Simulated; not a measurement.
# Monolayer T-CdCl2: surface electronic structure, part 2 of 2

Aim: the bands that angle-resolved photoemission would see on monolayer T-CdCl2, and the vacuum level. Spin–orbit coupling is left out of the bands unless a step names it.

DFT, PBEsol, plane-wave PAW, scalar-relativistic; PAW set soft_1.

So far, gap on the k-mesh (eV): step 2 (relaxing the atoms) 3.99.

### Step 3. Bands by layer

The main run: bands along the zone's path, the projected DOS and the planar potential.

The input, input.yaml:

```yaml
crystal:
  lattice:
    - [3.8500000002, 0.0, 0.0]
    - [-1.9250000001, 3.3341978048, 0.0]
    - [0.0, 0.0, 17.91]
  atoms:
    - { symbol: Cl, position: [0.3333333333, 0.6666666667, 0.5784820271] }
    - { symbol: Cd, position: [0.6666666667, 0.3333333333, 0.5] }
    - { symbol: Cl, position: [0.0, 0.0, 0.4215179729] }
kpoints:
  mp_grid: { grid: [12, 12, 1] }
scf:
  occupations: { method: fermi_dirac, width: 0.02 }
  n_extra_bands: 8
hamiltonian:
  xc: pbesol
  pseudopotentials: { kind: paw, paw: { folder: soft_1 }, xc_functional: pbe }
output:
  forces: true
  write_potential: true
  volumetric_format: []
  dos:
    projected: true
    de: 0.05
    e_range: [-30, 12]
    method: { smearing: { sigma: 0.12, scheme: gaussian } }
  eigenstates:
    kpoints:
      - [0.33333333, 0.33333333, 0.0]
      - [0.31666667, 0.31666667, 0.0]
      - [0.3, 0.3, 0.0]
      - [0.28333333, 0.28333333, 0.0]
      - [0.26666667, 0.26666667, 0.0]
      - [0.25, 0.25, 0.0]
      # [... 40 more points ...]
      - [0.36666667, 0.26666667, 0.0]
      - [0.35, 0.3, 0.0]
    e_range: [-8.0, 6.0]
    unfold:
      supercell_matrix: [[1, 0, 0], [0, 1, 0], [0, 0, 1]]
      layers:
        axis: 3
        edges: [0.19818, 0.441138, 0.466499, 0.533501, 0.558862, 0.80182]
```

The run is started by

```sh
$ dft run input.yaml --threads 4 --pin off --max-ram 11264MiB --backend cpu --events-out ev --progress --plain --runs-dir out
```

Numbers of over 12 decimals in the logs are rounded to 6 here.

Output:

```text
[...]
Crystal: 3 atoms, lattice volume = 229.905 Å³
Basis set: ecut = 420 eV, 4511 PW (Γ), exchange–correlation on 54×54×240 points (8 copies of the dense FFT grid, shifted against one another)
Bands: 25, of which v1, the nominal top of the filled ones, is band 17 counted from 1 (16 counted from 0)
Symmetry: 12 space group operations
[...]
k-points: 19 of 144
[...]
SCF iter   1: F=—  HF=-10309.561196 eV  |F-HF|=—  |Δ(HF+E_count)|=         —  Δρ=1.83e-2  dr2=1.73e0  ethr=3.10e-3  ⟨swp⟩=8.5  Hψ=2838  notcnv=0
[...]
SCF iter   7: F=-10308.997785 eV  HF=-10308.997785 eV  |F-HF|=4.29e-8  |Δ(HF+E_count)|=   1.57e-6  Δρ=5.43e-6  dr2=4.25e-8  ethr=2.94e-10  ⟨swp⟩=17.9  Hψ=4271  notcnv=0
SCF 1 converged in 7 iterations: F = -10308.997785 eV  dr2 = 4.25e-8
[...]
NSCF: frozen V_eff on 48 k-points
WARN: The output density's exchange-correlation potential varies sharply where the density is thin. Do not read a vacuum level from v_tot or v_xc, or from such a field of the output density. On a cell that repeats whose density bears no net charge and no dipole along the vacuum's axis use v_es (v_loc + v_h of the components); under efield.dipole_correction with no amplitude use v_es + v_field, which holds any externa [...]
SCF converged after 7 iterations
Free energy (F): -10308.997785 eV
[...]
Internal energy: -10308.997785 eV  (E = F + TS)
E sigma→0 (E₀):  -10308.997785 eV
Fermi energy:    -2.151961 eV
[...]
--- Forces (eV/Å), atoms counted from 1 ---
  atom   1  Cl     0.00000000    -0.00000000     0.03372074
  atom   2  Cd     0.00000000     0.00000000     0.00000000
  atom   3  Cl     0.00000000     0.00000000    -0.03372074
  max |Σ_I F_I| component: 2.78e-17 eV/Å
--- Band table (eV; the first three rows and the last of 19) ---
  k-point 0: bands = [... 13 lower, -4.7804, -4.7804, -4.1705, -4.1705, -0.1831, 1.9250, 3.5512, 3.6251, ... 4 higher]
  k-point 1: bands = [... 13 lower, -4.8381, -4.7574, -4.3233, -4.1781, 0.0140, 2.1669, 3.5957, 3.7057, ... 4 higher]
  k-point 2: bands = [... 13 lower, -4.9995, -4.7269, -4.6286, -4.1921, 0.4564, 2.6958, 3.6461, 3.9453, ... 4 higher]
  k-point 18: bands = [... 13 lower, -6.2552, -5.9066, -4.4215, -4.4215, 1.2939, 4.4847, 4.4847, 5.4579, ... 4 higher]
```

Wall time 3.9 s (4 threads of Arm Neoverse V2, shared host); peak memory 0.53 GiB; 14 s of CPU time.

This step gave:

```yaml
free_energy: -10308.9978 eV
fermi_energy: -2.152 eV
zero_of_energy: valence-band maximum
share_of_occupied_states_in_no_projected_shell: 0.0072 of the occupied states in the window
```

A(k,E), total over k along the path and E. Zero: valence-band maximum.

Values in eV⁻¹, 12 rows by 16 columns, each cell a mean:
```
0.47 0.70 0.82 0.91 0.86 0.23 0.09 0.11 0.60 0.94 0.94 0.94 0.94 0.94 0.83 0.49
0.03 0.03 0.03 0.05 0.16 0.81 0.95 0.93 0.44 0.07 0.05 0.07 0.08 0.06 0.03 0.03
0.02 0.02 0.02 0.02 0.03 0.05 0.07 0.06 0.04 0.03 0.02 0.02 0.03 0.02 0.02 0.02
0.02 0.02 0.02 0.03 0.03 0.04 0.04 0.04 0.03 0.03 0.03 0.03 0.03 0.03 0.02 0.02
0.05 0.05 0.05 0.05 0.06 0.07 0.09 0.08 0.07 0.06 0.06 0.06 0.06 0.06 0.05 0.05
0.57 0.69 0.69 0.58 0.76 1.28 1.75 1.53 1.04 0.97 1.06 1.24 1.31 1.09 0.73 0.56
1.53 1.49 1.99 2.49 2.94 3.57 3.21 3.40 3.37 2.67 1.66 1.11 0.98 1.15 1.43 1.54
1.56 1.72 1.78 1.96 1.43 0.33 0.22 0.25 0.76 1.46 1.79 1.80 1.85 1.87 1.81 1.60
1.57 1.36 0.87 0.61 0.91 0.96 0.98 0.97 0.94 0.79 0.92 1.09 1.06 1.10 1.26 1.54
1.00 0.98 0.91 0.58 0.20 0.12 0.10 0.11 0.14 0.36 0.81 0.99 1.03 1.02 1.00 1.00
0.10 0.10 0.07 0.05 0.05 0.05 0.05 0.05 0.05 0.04 0.06 0.09 0.10 0.10 0.10 0.10
0.43 0.44 0.30 0.15 0.18 0.24 0.25 0.25 0.22 0.14 0.25 0.54 0.76 0.69 0.53 0.44
```
Columns: k along the path (Å⁻¹) from 0 to 2.57; rows upwards: E (eV) from -5.68 to 5.38.

A(k,E), top over k along the path and E. Zero: valence-band maximum.

Ten even steps from '0' (0.01 eV⁻¹) to '9' (1.34 eV⁻¹), each cell a mean:
```
112222210000000001222110122211
000000002200000121000122100000
000000000122222100000000000000
000000000000000000000000000000
000000000000000000000000000000
000000000000000000000000000000
000000000000000000000000000000
000000000000000000000000000000
000000000000000000000000000000
000000000000000000000000000000
222222223467876444444555543222
655556789989999975443333345556
000234436886567878743211111000
234323574100000134345666654432
975565200000000001331001123469
222210001122222110013332233332
011122322110001122322122211110
222210000000000000001222222222
000000000000000000000000000000
000000000000000000000000000000
000000000000000000000000000000
000000000000000000000000000000
```
Columns: k along the path (Å⁻¹) from 0 to 2.57; rows upwards: E (eV) from -5.68 to 5.38.

A(k,E), middle over k along the path and E. Zero: valence-band maximum.

Ten even steps from '0' (0.00 eV⁻¹) to '9' (1.04 eV⁻¹), each cell a mean:
```
223444430000000001333211234432
000000013200000232111233310000
000000000133233100000000000000
000000000000100000000000000000
000000000000000000000000000000
000000000000000000000000000000
000000000000000000000000000000
000000000000000000000000000000
000000000000000000000000000000
000000000000000000000000000000
111111111123332211122233322111
433333344433333433322222223334
000011112321112323221111100000
011112342000000012122333332210
654443100000000000221000012346
112100001233333210002221122221
111123333211111223332222211111
332210000000000000001233333333
000000000000000000000000000000
000000000000000000000000000000
000000000000000000000011111000
555432112223332221124699987655
```
Columns: k along the path (Å⁻¹) from 0 to 2.57; rows upwards: E (eV) from -5.68 to 5.38.

Peaks of A(k,E) at the labelled points: for each region the eleven nearest the zero at most, each over 6 % of that point's highest, and the highest may be left out; weight and spread sum the levels within three half widths or 0.3 eV, so near peaks share levels. Peaks of the spectral function, the first 40 of 44 rows:

```csv
point,weight on,E (eV),A (1/eV),weight near the peak,rms spread of levels (eV)
K,total,-3.32,3.255,1,0
K,total,-2.08,6.652,2,0
K,total,-1.74,3.719,1,0
K,total,-0.24,6.349,2,0
K,total,5.46,3.177,1,0
K,top,-3.32,0.884,0.272,0
K,top,-2.08,1.971,0.586,0
K,top,-1.74,1.375,0.383,0
K,top,-0.24,2.004,0.631,0
K,top,5.46,0.778,0.245,0
K,middle,-3.32,0.726,0.221,0
K,middle,-2.08,1.423,0.44,0
K,middle,-0.24,1.033,0.325,0
K,middle,5.46,1.034,0.326,0
Γ,total,-2.6,3.205,1,0
Γ,total,-0.62,9.638,3,0.004
Γ,total,0,6.624,2,0
Γ,total,3.98,3.18,1,0
Γ,top,-2.6,0.813,0.253,0
Γ,top,-0.62,3.388,1.056,0.004
Γ,top,0,2.371,0.717,0
Γ,top,3.98,0.741,0.233,0
Γ,middle,-2.6,0.905,0.284,0
Γ,middle,-0.62,0.819,0.251,0.005
Γ,middle,0,0.875,0.267,0
Γ,middle,3.98,0.786,0.248,0
M,total,-3.28,3.279,1,0
M,total,-2.66,3.32,1,0
M,total,-1.5,3.645,2,0.134
M,total,-1.24,3.65,2,0.134
M,total,-0.1,5.066,2,0.052
M,total,4.86,3.192,1,0
M,top,-3.28,0.857,0.26,0
M,top,-2.66,1.065,0.323,0
M,top,-1.5,1.232,0.661,0.134
M,top,-1.24,1.174,0.661,0.134
M,top,-0.06,1.682,0.653,0.051
M,top,4.86,0.771,0.241,0
M,middle,-3.28,0.876,0.269,0
M,middle,-2.66,0.52,0.152,0
```

The DOS has structure finer than the step of the table below, so its rows give means over 1 eV, whole bins alone (the curve runs from -15.4 to 9.44 eV). Peaks (eV: height): total -13.1: 10.9, -6.0: 20.9, -1.3: 4.79, -0.2: 10.5; Cl 3p -3.3: 2.84, -1.3: 4.60, -0.2: 9.82; Cd 4d -6.0: 20.1; Cl 3s -13.1: 10.5; Cd 5s -13.4: 0.275, -3.3: 1.22, 5.0: 1.93.

* holds the states left over by the projection beside any projected weight of its own. The DOS by E, zero at the valence-band maximum; means over each step; values in states/eV/cell:

```csv
E (eV),total,Cl 3p,Cd 4d,Cl 3s,Cd 5s,Cd 5p*
-14,0.188,0.00129,2.4e-4,0.155,0.0311,3.1e-5
-13,3.81,0.0159,0.0767,3.60,0.113,0.00115
-12,0,0,0,0,0,0
-11,0,0,0,0,0,0
-10,0,0,0,0,0,0
-9,0,0,0,0,0,0
-8,0,0,0,0,0,0
-7,0.125,0.00964,0.115,2.5e-4,3.8e-5,2.2e-4
-6,9.87,0.414,9.36,0.0736,0.0141,0.0109
-5,0.00144,3.0e-5,0.00137,3.0e-5,0,0
-4,0.0195,0.0128,7.3e-4,1.9e-4,0.00569,1.0e-4
-3,2.23,1.55,0.0798,0.0743,0.504,0.0219
-2,2.49,2.33,0.0626,0.00800,0.00574,0.0798
-1,3.27,3.14,0.0525,0.00470,0.00332,0.0672
0,3.99,3.73,0.240,0.00146,7.2e-4,0.0161
1,0,0,0,0,0,0
2,0,0,0,0,0,0
3,0,0,0,0,0,0
4,0.148,0.0375,1.8e-4,0.0159,0.0917,0.00293
5,1.80,0.529,0.00114,0.0557,1.08,0.130
6,0.146,0.0170,2.4e-5,4.7e-4,0.0333,0.0948
7,1.13,0.0182,1.5e-4,0.00282,0.0163,1.10
8,2.20,0.0307,3.2e-4,0.00179,0.0125,2.15
```

Sums over each group's atoms; a table of it gives point samples, which can step over narrow peaks. The DOS of the group by E, zero at the valence-band maximum; values in states/eV:

```csv
E (eV),layer 2: Cd 4d,layer 1: Cl 3p,layer 3: Cl 3p,layer 1: Cl 3s,layer 3: Cl 3s,layer 2: Cd 5s
-14,0,0,0,2.5e-4,2.5e-4,1.2e-4
-13,0.181,0.0128,0.0128,3.65,3.65,0.0874
-12,0,0,0,0,0,0
-11,0,0,0,0,0,0
-10,0,0,0,0,0,0
-9,0,0,0,0,0,0
-8,0,0,0,0,0,0
-7,0,0,0,0,0,0
-6,15.9,0.270,0.270,0.0696,0.0696,0.0251
-5,0,0,0,0,0,0
-4,0,0,0,0,0,0
-3,0.0795,0.742,0.742,0.0498,0.0498,0.571
-2,0.0726,1.05,1.05,0.00355,0.00355,0.00196
-1,0.0552,1.55,1.55,0.00262,0.00262,0.00392
0,0.337,2.46,2.46,7.1e-4,7.1e-4,5.3e-4
1,0,0,0,0,0,0
2,0,0,0,0,0,0
3,0,0,0,0,0,0
4,2.1e-4,0.0186,0.0186,0.00881,0.00881,0.0957
5,0.00199,0.391,0.391,0.0438,0.0438,1.60
6,0,2.2e-5,2.2e-5,4.9e-5,4.9e-5,2.6e-6
7,1.7e-4,0.0119,0.0119,0.00192,0.00192,0.0223
8,2.7e-4,0.00882,0.00882,5.5e-4,5.5e-4,0.00712
9,4.6e-4,0.0199,0.0199,4.8e-4,4.8e-4,0.00459
```

This run's widths, added to any smearing of the DOS itself: Gaussian 0.6 eV, Lorentzian 0.05 eV. Intensity against binding energy, zero at the valence-band maximum; values in % of the maximum within 13 eV:

```csv
binding energy (eV),21.2 eV,150 eV,1486.7 eV,8047.8 eV,9251.7 eV
-1,0.747,0.752,0.0848,0.0823,0.0840
0,77.7,77.7,7.71,6.88,6.93
1,60.7,60.7,4.87,4.39,4.47
2,43.7,43.8,3.77,3.63,3.73
3,29.8,32.3,3.85,9.74,11.4
4,1.34,1.44,0.324,0.555,0.622
5,1.12,1.26,1.23,1.25,1.26
6,78.5,89.0,97.7,97.7,97.7
7,2.50,2.81,2.86,2.86,2.86
8,0.204,0.246,0.210,0.226,0.230
9,0.0966,0.137,0.0937,0.118,0.123
10,0.0594,0.120,0.0622,0.104,0.112
11,0.0412,0.171,0.0642,0.158,0.177
12,-,0.739,0.212,0.726,0.831
13,-,76.3,20.6,76.3,87.6
14,-,2.96,0.797,3.11,3.60
15,-,0.173,0.0513,0.168,0.191
```

Maxima picked by a test of local sharpness, so broad peaks and shoulders can be missing; peaks within 0.45 eV of a curve's cut are left out. Valence peaks, by row:

```csv
photon energy (eV),binding energy (eV),height (% of the maximum within 13 eV),main shell,its share (%)
21.2,6.081,80.89,Cd 4d,88.49
21.2,3.081,29.98,Cl 3p,97.81
21.2,1.281,67.56,Cl 3p,99.25
21.2,0.2315,100,Cl 3p,97.92
150,13.08,78.84,Cl 3s,98.17
150,6.081,91.58,Cd 4d,88.23
150,3.081,32.56,Cl 3p,89.79
150,1.281,67.48,Cl 3p,99.06
150,0.2315,100,Cl 3p,97.62
1487,13.08,21.25,Cl 3s,94.8
1487,6.031,100,Cd 4d,98.96
1487,1.281,5.365,Cl 3p,88
1487,0.2315,9.755,Cl 3p,70.68
8048,13.08,78.97,Cl 3s,97
8048,6.031,100,Cd 4d,97.75
8048,3.131,10.36,Cd 5s,63.44
8048,1.331,4.88,Cl 3p,80.98
8048,0.2315,8.699,Cl 3p,66.47
9252,13.08,90.73,Cl 3s,97
9252,6.031,100,Cd 4d,97.47
9252,3.131,12.19,Cd 5s,67.3
9252,1.331,4.974,Cl 3p,80.18
9252,0.2315,8.763,Cl 3p,66.6
```

From the valence-band maximum. The planar mean, electrostatic potential by z:

```csv
z (Å),"planar mean, electrostatic potential (eV)"
0.0,7.95
0.5,7.95
1.0,7.95
1.5,7.95
2.0,7.95
2.5,7.95
3.0,7.95
3.5,7.95
4.0,7.95
4.5,7.95
5.0,7.95
5.5,7.92
6.0,7.76
6.5,6.89
7.0,2.29
7.5,-1.88
8.0,-2.03
8.5,-1.99
9.0,-3.23
9.5,-1.77
10.0,-2.12
10.5,-1.47
11.0,3.46
11.5,7.18
12.0,7.81
12.5,7.93
13.0,7.95
13.5,7.95
14.0,7.95
14.5,7.95
15.0,7.95
15.5,7.95
16.0,7.95
16.5,7.95
17.0,7.95
17.5,7.95
```

The intensity has structure finer than the step of the table below, so its rows give means over 1 eV, whole bins alone (the curve runs from -15.4 to 1.44 eV). Peaks (eV: height): Cl K-beta -0.3: 99.9; Cl K-beta, E along x -0.3: 85.4; Cl K-beta, E along y -0.3: 85.4; Cl K-beta, E along z -0.3: 129; Cl L2,3 -13.1: 97.1.

Shapes are the site's partial DOS without matrix elements, which overweights lines from ligand s bands. Table of intensity by emission energy less the core level's binding energy, zero at the valence-band maximum; means over each step; values in % of the unpolarised maximum:

```csv
emission energy less the core level's binding energy (eV),Cl K-beta,"Cl K-beta, E along x","Cl K-beta, E along y","Cl K-beta, E along z","Cl L2,3"
-14,0.296,0.234,0.234,0.420,3.68
-13,0.502,0.331,0.331,0.844,45.8
-12,0.337,0.314,0.314,0.383,0.936
-11,0.379,0.380,0.380,0.378,0.179
-10,0.484,0.494,0.494,0.465,0.0788
-9,0.667,0.690,0.690,0.622,0.0456
-8,1.07,1.13,1.13,0.946,0.0324
-7,3.18,3.59,3.59,2.36,0.0542
-6,8.05,8.56,8.56,7.02,0.946
-5,4.00,4.17,4.17,3.65,0.0429
-4,10.1,11.3,11.3,7.60,0.0463
-3,36.0,37.5,37.5,32.9,0.935
-2,58.4,62.6,62.6,50.2,0.156
-1,78.5,77.9,77.9,79.9,0.0722
0,71.2,63.0,63.0,87.6,0.0262
```

Window up to 9.4 eV. Shell moments, by row:

```csv
element,shell,occupied states an atom,centre of occupied part (eV),rms width of occupied part (eV),centre up to the window's top (eV),rms width up to the window's top (eV)
Cl,3s,1.958,-12.72,1.811,-12.38,3.039
Cl,3p,5.605,-1.439,1.436,-1.047,2.142
Cd,5s,0.6782,-5.329,4.191,1.42,5.593
Cd,5p*,0.1973,-1.942,1.536,8.067,1.922
Cd,4d,9.99,-5.9,1.235,-5.898,1.249
```

Shapes are the site's partial DOS without matrix elements, which overweights lines from ligand s bands. Emission peaks, by row:

```csv
line,energy (eV),height (%)
Cl K-beta,-6.181,10.2
Cl K-beta,-1.231,79.85
Cl K-beta,-0.2315,100
"Cl K-beta, E along x",-6.231,11.14
"Cl K-beta, E along x",-3.131,38.83
"Cl K-beta, E along x",-1.331,82.85
"Cl K-beta, E along x",-0.2315,85.77
"Cl K-beta, E along y",-6.231,11.14
"Cl K-beta, E along y",-3.131,38.83
"Cl K-beta, E along y",-1.331,82.85
"Cl K-beta, E along y",-0.2315,85.77
"Cl K-beta, E along z",-6.031,8.807
"Cl K-beta, E along z",-0.2815,128.9
"Cl L2,3",-13.03,100
```

Recipe: projected DOS times atomic cross section and asymmetry factor (unpolarised light, 54.7° from the beam), occupied states only, Fermi edge at 300 K, a Lorentzian width of 0.05 eV growing by 0 eV per eV of binding energy, and a resolution of 0.6 eV. Each atom is damped by exp[−depth/(λ cos θ)], θ = 60° from the normal, λ from the universal curve. Curves are cut 10 eV under the photon energy, above any shell that the free atom's threshold puts out of reach, or at the lower edge of the window: 11.2 eV at 21.2 eV, 15.4 eV at 150 eV, 15.4 eV at 1486.7 eV, 15.4 eV at 8047.8 eV and 15.4 eV at 9251.7 eV. A star in tables and legends marks shells that hold the states left over by the projection (0.7 % of the filled ones), a stand-in for orbitals that the files don't project on. Matrix elements of the solid and inelastic losses aren't modelled, nor non-dipole terms, which matter above 3 keV.

Share of each shell in the spectrum's area (%), by photon energy:

```csv
shell,21.2 eV,150 eV,1486.7 eV,8047.8 eV,9251.7 eV
Cl 3s,0.0,18.7,14.0,37.4,40.3
Cl 3p,76.7,60.1,12.2,7.2,6.8
Cd 5s,0.0,0.5,0.7,4.4,5.2
Cd 4d,23.2,20.7,73.0,50.7,47.4
```

Regions along c: top from 10.0 to 14.4 Å, middle from 8.4 to 9.6 Å.

States with weight above 0.08 nearest the zero at K of the zone, within the window kept, -6.0 to 5.5 eV (levels that the program groups as degenerate share a row):

```csv
E (eV),"weight, total","weight, top","weight, middle"
-5.94,2.00,0.04,1.83
-5.90,1.00,0.03,0.71
-3.33,1.00,0.27,0.22
-2.08,2.00,0.59,0.44
-1.74,1.00,0.38,0.04
-0.25,2.00,0.63,0.33
```

States with weight above 0.08 nearest the zero at Γ of the zone, within the window kept, -6.0 to 5.5 eV (levels that the program groups as degenerate share a row):

```csv
E (eV),"weight, total","weight, top","weight, middle"
-5.95,2.00,0.02,1.69
-2.59,1.00,0.25,0.28
-0.62,1.00,0.30,0.14
-0.61,2.00,0.76,0.11
0.00,2.00,0.72,0.27
3.99,1.00,0.23,0.25
```

States with weight above 0.08 nearest the zero at M of the zone, within the window kept, -6.0 to 5.5 eV (levels that the program groups as degenerate share a row):

```csv
E (eV),"weight, total","weight, top","weight, middle"
-5.97,1.00,0.05,0.69
-5.83,1.00,0.00,0.93
-5.77,1.00,0.03,0.80
-3.29,1.00,0.26,0.27
-2.66,1.00,0.32,0.15
-1.50,1.00,0.34,0.11
-1.23,1.00,0.32,0.16
-0.14,1.00,0.28,0.20
-0.04,1.00,0.37,0.11
4.86,1.00,0.24,0.32
```

The largest force component on a free atom is 0.034 eV/Å, a little over the usual target of 0.03 eV/Å.

### Step 4. What came out

| Item | Value |
| --- | --- |
| ionisation potential | 7.95 eV |
| electron affinity (Kohn–Sham) | 3.97 eV |

The valence top of monolayer T-CdCl2 lies 7.95 eV below the vacuum and the lowest empty level 3.97 eV. The gap on the path is direct at Γ. At 21.2 eV the valence spectrum has its highest listed peaks within 10.8 eV at 0.2 eV (Cl 3p), 1.3 eV (Cl 3p), 3.1 eV (Cl 3p) and 6.1 eV (Cd 4d). At 1486.7 eV the valence spectrum has its highest listed peak within 13 eV at 6.0 eV (Cd 4d). The shell named is the one with most of the intensity, cross sections included, not always the one with most states there. In the main run, from 1486.7 eV towards hard X-rays the Cl 3s share grows by 26 points, as its cross section falls more slowly with photon energy than those of the shells it gains on. The in-plane lattice is the parent's, not this functional's own, and band edges are sensitive to such strain. Semilocal functionals put filled localised shells such as Cd 4d too near the top of the filled states. Spin–orbit coupling is left out, which matters for the heavy atoms here. The affinity uses the Kohn–Sham gap, which is too small, so the true affinity is lower and the true ionisation potential usually higher.

[Logs are printed without paths, hosts, clocks, repeated set-up lines and the standing remarks that a program may print on its own settings, such as how far it seeks lower states.]

[Hosts, paths, dates, database ids (printed as entryN), source tags and the programs' standing remarks are cut or masked in the printed files.]

[Maps of the electrostatic potential energy from the program leave out the sawtooth potential of an applied field or a dipole correction, so their vacuum need not be flat; work functions include it.]
